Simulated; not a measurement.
# CaZrS3 (Pnma): spin-orbit coupling beyond the local functionals

Wanted: gaps of CaZrS3 (Pnma) with and without spin-orbit coupling, with cost.

Program: the unnamed code. Level of theory: density functionals with and without spin-orbit coupling, plane waves, PAW. Results are calculated unless marked as measured.

### 1. The starting structure

It takes space group Pnma (No. 62, orthorhombic). Conventional cell: a = 7.082 Å, b = 9.662 Å, c = 6.588 Å, α = 90.00°, β = 90.00°, γ = 90.00°. Nearest to Ca lie 8 S at 2.83 to 3.42 Å. Nearest to Zr lie 6 S at 2.56 to 2.58 Å. S has 2 Zr at 2.56 to 2.58 Å and 3 Ca at 2.87 to 3.42 Å nearest. Nearest to S lie 2 Zr at 2.56 Å and 2 Ca at 2.83 to 2.84 Å. Farther neighbours and most contacts between anions are not listed.

The cell and positions are those that the Materials Project relaxed with its own functionals (PBE, PBE+U or r2SCAN), kept fixed. The default PAW set here is soft_2. Its files were made with PBE.

### 2. HSE06, 2×2×2 mesh

This step: DFT, HSE06, plane waves, PAW.

File input.yaml:

```yaml
crystal:
  lattice:
    - [7.082334, 0.0, 0.0]
    - [0.0, 9.662054, 0.0]
    - [0.0, 0.0, 6.5877]
  atoms:
    - { symbol: Ca, position: [0.09278, 0.25, 0.033387] }
    - { symbol: Ca, position: [0.40722, 0.75, 0.533387] }
    - { symbol: Ca, position: [0.59278, 0.25, 0.466613] }
    - { symbol: Ca, position: [0.90722, 0.75, 0.966613] }
    - { symbol: Zr, position: [0.0, 0.0, 0.5] }
    - { symbol: Zr, position: [0.5, 0.0, 0.0] }
    - { symbol: Zr, position: [0.5, 0.5, 0.0] }
    - { symbol: Zr, position: [0.0, 0.5, 0.5] }
    - { symbol: S, position: [0.190566, 0.56411, 0.816615] }
    - { symbol: S, position: [0.309434, 0.43589, 0.316615] }
    - { symbol: S, position: [0.690566, 0.93589, 0.683385] }
    - { symbol: S, position: [0.809434, 0.06411, 0.183385] }
    - { symbol: S, position: [0.809434, 0.43589, 0.183385] }
    - { symbol: S, position: [0.690566, 0.56411, 0.683385] }
    - { symbol: S, position: [0.309434, 0.06411, 0.316615] }
    - { symbol: S, position: [0.190566, 0.93589, 0.816615] }
    - { symbol: S, position: [0.965508, 0.25, 0.625417] }
    - { symbol: S, position: [0.534492, 0.75, 0.125417] }
    - { symbol: S, position: [0.465508, 0.25, 0.874583] }
    - { symbol: S, position: [0.034492, 0.75, 0.374583] }
kpoints:
  mp_grid: { grid: [2, 2, 2] }
  band_path:
    path:
      - [0.0, 0.0, 0.0]
      - [0.5, 0.0, 0.0]
      - [0.5, 0.5, 0.0]
      - [0.0, 0.5, 0.0]
      - [0.0, 0.0, 0.5]
      - [0.5, 0.0, 0.5]
      - [0.5, 0.5, 0.5]
      - [0.0, 0.5, 0.5]
    npoints: 1
hamiltonian:
  xc: hse06
scf:
  occupations: { method: fixed }
  n_extra_bands: 10
output:
  eigenvalues: true
```

Launch:

```bash
$ dft run input.yaml --threads 24 --pin off --max-ram 82944MiB --backend cuda --events-out ev --progress --plain --runs-dir out --devices 1 --max-vram 78GiB
```

Numbers of over 12 decimals in the logs are rounded to 6 here.

What it wrote:

```text
scf.n_extra_bands = 10 over 80 filled bands (N_el = 160.0): the run solves 90 bands
GPUs: using 1 of 1 available (devices: 1).
Engine: dft, aarch64-unknown-linux-gnu
Pseudopotentials: kind: paw
Pseudopotential: Ca, paw, valence charge 10, recommended cutoff 420 eV (normal), Ca.paw
Pseudopotential: Zr, paw, valence charge 12, recommended cutoff 420 eV (normal), Zr.paw
Pseudopotential: S, paw, valence charge 6, recommended cutoff 420 eV (normal), S.paw
Functional definition: HSE06
  parameter a = 0.25
  parameter omega = 0.11/bohr
  exchange = pbe_x - a*pbe_x_sr(omega) + a*exact_x_sr(omega)
  correlation = pbe_c
davidson cushion auto → on  (no smearing: the cushion is to keep the highest requested band from converging to the state above it; pin scf.eigensolver.cushion to override)
[...]
Crystal: 20 atoms, lattice volume = 450.796 Å³
Basis set: ecut = 420 eV, 8793 PW (Γ)
Bands: 90, of which v1, the nominal top of the filled ones, is band 80 counted from 1 (79 counted from 0)
Symmetry: 8 space group operations
Space group: Pnma (ITA 62), of the structure as read, at distance tolerance 7.7e-5 Å
k-points: 8
Non-local potential: Ca, projectors of the file, l = 0: 3, l = 1: 2, l = 2: 2
Non-local potential: Zr, projectors of the file, l = 0: 3, l = 1: 2, l = 2: 2, l = 3: 2
Non-local potential: S, projectors of the file, l = 0: 2, l = 1: 2, l = 2: 2
PAW form: soft (Blöchl's): semilocal exchange-correlation on the pseudo side does not see the compensation charge
PAW frozen core: Ca, regenerated for the run's functional, and the local potential with it (the file was generated under x = pbe(κ = 0.804, μ = 0.219515), c = pbe(β = 0.066725))
PAW frozen core: Zr, regenerated for the run's functional, and the local potential with it (the file was generated under x = pbe(κ = 0.804, μ = 0.219515), c = pbe(β = 0.066725))
PAW frozen core: S, regenerated for the run's functional, and the local potential with it (the file was generated under x = pbe(κ = 0.804, μ = 0.219515), c = pbe(β = 0.066725))
PAW one-centre angular grid: Ca, 110 points (default); XC on 64 Gauss nodes
PAW one-centre angular grid: Zr, 590 points (default); XC on 64 Gauss nodes
PAW one-centre angular grid: S, 110 points (default); XC on 64 Gauss nodes
Initial density: superposition of atomic densities (neutral atoms: chi_scale 0, normalization atom), corrected by the library's trained network
Initial wavefunctions: pseudopotential atomic-orbital guess
[...]
Functional: x = pbe(κ = 0.804, μ = 0.219515), c = pbe(β = 0.066725), warm-up for x = pbe(κ = 0.804, μ = 0.219515) + 0.25 (exact − pbe) at short range (hse, ω = 0.207870 Å⁻¹), c = pbe(β = 0.066725); HSE06 as pw.x's `hse` composes it (authors' and Libxc's form: `xc: wpbeh`)
[...]
hybrid outer 1: dexx = +9.943e-2 eV, tail = 1.41e-4 eV
[...]
SCF 3 converged in 5 iterations: F = -34883.455363 eV  dr2 = 1.23e-8
[...]
hybrid outer 2: dexx = +8.560e-6 eV, tail = 5.45e-8 eV, Δε = 2.10e-3 eV (about 4.66e-5 eV left of the loop's levels)
[...]
NSCF: frozen V_eff on 8 k-points
hybrid SCF converged: 2 outer / 12 inner (+4 warm-up), last move |dexx| = 8.56e-6 eV, tail = 5.45e-8 eV
Stability not checked: this state was not tested for a lower state beside it, because the functional holds exact exchange (a hybrid, or Hartree-Fock), whose exchange loop this test does not read (fock_operator; see scf.lower_state_search)
Free energy (F): -34883.455364 eV
Frozen-core exchange: fock
Harris-Foulkes:  -34883.455364 eV  (|F-HF|=3.72e-9)
Internal energy: -34883.455364 eV  (E = F + TS)
E sigma→0 (E₀):  -34883.455364 eV
Fermi energy:    6.426521 eV
--- Per-component energies (eV) ---
  E_band       = -1440.300972
  E_kinetic    = 3720.027125
  E_local      = -7654.156551  (includes V_loc(G=0)·N_el)
  E_nonlocal   = 893.654199
  E_hartree    = 2494.696804
  E_xc         = -1900.480968
  E_vxc        = -2003.122089  (∫ρ·V_xc dr)
  E_exx        = -376.462029  (= α·E_x^exact, valence–valence)
  E_paw        = -22559.492808  (= ΣΔE_a)
  E_vpaw       = -633.174453  (= ΣTr[D̂ρ^β])
  E_aug_tail   = 0.000086  (compensation charges beyond the density's cutoff)
  E_ewald      = -9497.935742
  E_core_change = -3.305480  (= ΣΔE_core)
  E_smearing   = -0.000000  (= −TS)
  E_closure    = -0.000000  (closes the sum)
  Σ components = -34883.455364   (vs F -34883.455364, Δ=7.28e-12)
--- Band table (eV; the first three rows and the last of 8) ---
  k-point 0: bands = ["-46.1170", "-46.1168", "-46.1164", "-46.1162", "-36.4140", "-36.4139", "-36.4131", "-36.4129", "-22.7631", "-22.7614", "-22.7468", "-22.7457", "-22.7424", "-22.7397", "-22.7311", "-22.7217", "-22.7206", "-22.7083", "-22.7076", "-22.7028", "-15.9852", "-15.9820", "-15.9808", "-15.9741", "-15.9717", "-15.9655", "-15.9649", "-15.9647", "-15.9608", "-15.9607", "-15.9369", "-15.9361", "-7.2048", "-6 [...]
  k-point 1: bands = ["-46.1167", "-46.1167", "-46.1164", "-46.1164", "-36.4138", "-36.4138", "-36.4131", "-36.4131", "-22.7540", "-22.7540", "-22.7524", "-22.7524", "-22.7398", "-22.7398", "-22.7249", "-22.7249", "-22.7166", "-22.7166", "-22.7075", "-22.7075", "-15.9801", "-15.9801", "-15.9743", "-15.9743", "-15.9704", "-15.9704", "-15.9675", "-15.9675", "-15.9565", "-15.9565", "-15.9439", "-15.9439", "-6.7177", "-6 [...]
  k-point 2: bands = ["-46.1169", "-46.1169", "-46.1163", "-46.1163", "-36.4140", "-36.4140", "-36.4130", "-36.4130", "-22.7621", "-22.7621", "-22.7462", "-22.7462", "-22.7354", "-22.7354", "-22.7297", "-22.7297", "-22.7164", "-22.7164", "-22.7058", "-22.7058", "-15.9814", "-15.9814", "-15.9785", "-15.9785", "-15.9700", "-15.9700", "-15.9645", "-15.9645", "-15.9608", "-15.9608", "-15.9365", "-15.9365", "-6.9597", "-6 [...]
  k-point 7: bands = ["-46.1166", "-46.1166", "-46.1166", "-46.1166", "-36.4135", "-36.4135", "-36.4135", "-36.4135", "-22.7570", "-22.7570", "-22.7570", "-22.7570", "-22.7297", "-22.7297", "-22.7297", "-22.7297", "-22.7109", "-22.7109", "-22.7109", "-22.7109", "-15.9794", "-15.9794", "-15.9794", "-15.9794", "-15.9734", "-15.9734", "-15.9734", "-15.9734", "-15.9438", "-15.9438", "-15.9438", "-15.9438", "-6.4452", "-6 [...]
```

The job ended after 13 s (1 × NVIDIA GB200 (shared by 2 runs) with 24 threads of Arm Neoverse V2, shared host; peak memory 2.1 GiB).

In the SCF lines HF is the Harris–Foulkes energy and dr2 the Hartree energy of the density residual, in eV; the loop may stop once dr2 is under the threshold and the program's other checks hold. Hψ counts applications of the Hamiltonian.

This step gave:

```yaml
gap: 2.016 eV
valence_top_at: Γ
conduction_bottom_at: Γ
least_direct_gap: 2.016 eV
exact_exchange_fraction: 0.25
```

The gap is direct, at Γ.

### 3. HSE06+SOC, 2×2×2 mesh

Spin-orbit coupling can split or shift the edges; a non-collinear run measures by how much.

This step: DFT, HSE06 with spin-orbit coupling, plane waves, PAW.

input.yaml, as its differences from that of step 2:

```diff
@@ -43,3 +43,6 @@
   occupations: { method: fixed }
-  n_extra_bands: 10
+  n_extra_bands: 20
+magnetization:
+  noncollinear: true
+  spin_orbit: true
 output:
```

What it wrote:

```text
[...]
GPUs: using 1 of 1 available (devices: 1).
[...]
non-collinear run that drives no moment, with spin-orbit: no starting moment large enough to seed its density (crystal.atoms[].spin), no starting occupations that ask for one, no magnetisation constraint and no magnetic field, so the semilocal B_xc is pinned to zero
[...]
Crystal: 20 atoms, lattice volume = 450.796 Å³
Basis set: ecut = 420 eV, 8793 PW (Γ)
Bands: 180, of which v1, the nominal top of the filled ones, is band 160 counted from 1 (159 counted from 0)
Symmetry: 8 space group operations + 8 with time reversal
[...]
k-points: 8
Projection manifold: j_resolved (fully-relativistic pseudo-atomic orbitals)
[...]
SCF iter   1: F=—  HF=-34867.190723 eV  |F-HF|=—  |Δ(HF+E_count)|=         —  Δρ=3.21e-2  dr2=5.45e0  dr2_m=0.00e0 (ungated)  ethr=1.00e-1  |M|=0.00e0 ∫|m|=0.00e0 μB  |m|>n=0.0e0 m-floor=0.0e0 τ_xc=0.0e0  β_m=0.30  ⟨swp⟩=4.2  Hψ=5482  notcnv=0
[...]
SCF iter   2: F=—  HF=-34866.881405 eV  |F-HF|=—  |Δ(HF+E_count)|=   3.09e-1  Δρ=2.15e-2  dr2=2.28e0  dr2_m=0.00e0 (ungated)  ethr=3.40e-3  |M|=0.00e0 ∫|m|=0.00e0 μB  |m|>n=0.0e0 m-floor=0.0e0 τ_xc=0.0e0  β_m=0.55  ⟨swp⟩=5.4  Hψ=4437  notcnv=0
[...]
SCF iter   8: F=-34866.360759 eV  HF=-34866.360756 eV  |F-HF|=2.83e-6  |Δ(HF+E_count)|=   2.08e-5  Δρ=4.63e-5  dr2=6.91e-6  dr2_m=0.00e0 (ungated)  ethr=1.03e-7  |M|=0.00e0 ∫|m|=0.00e0 μB  |m|>n=0.0e0 m-floor=0.0e0 τ_xc=0.0e0  ⟨swp⟩=4.0  Hψ=4175  notcnv=0
[...]
hybrid outer 1: dexx = +9.934e-2 eV, tail = 1.35e-4 eV
[...]
SCF 3 converged in 5 iterations: F = -34878.756190 eV  dr2 = 2.28e-8
[...]
```

It took 61 s on 1 × NVIDIA GB200 (shared by 2 runs) with 24 threads; peak memory 4.6 GiB.

Numbers from this step:

```yaml
gap: 1.998 eV
valence_top_at: Γ
conduction_bottom_at: Γ
least_direct_gap: 1.998 eV
exact_exchange_fraction: 0.25
```

The gap stands −0.02 eV against HSE06.

### 4. Together

Times are wall times on 1 × NVIDIA GB200 (shared by 2 runs) with 24 threads of Arm Neoverse V2, shared host, good to a factor of about two.

| level | gap (eV) | with coupling (eV) | change (eV) | time | with coupling |
| --- | --- | --- | --- | --- | --- |
| HSE06 | 2.02 | 2.00 | −0.02 | 13 s | 61 s |

### 5. Results

```
HSE06     : 2.02 eV
HSE06+SOC : 2.00 eV
```

In words: Spin-orbit coupling changes the gap by −0.02 eV and the least direct gap by −0.02 eV.

[Paths, hosts, dates, memory and timing lines, banners, echoed tables and standing remarks are left out of the program output.]

[Logs are printed without paths, hosts, clocks, repeated set-up lines and the standing remarks that a program may print on its own settings, such as how far it seeks lower states.]

[Runs of the session that timed out or met a known fault of the program may be left out.]

[Cells called generated may have been cut or substituted from an entry of the Crystallography Open Database or the Materials Project.]

[Hosts, paths, dates, database ids (printed as entryN), source tags and the programs' standing remarks are cut or masked in the printed files.]
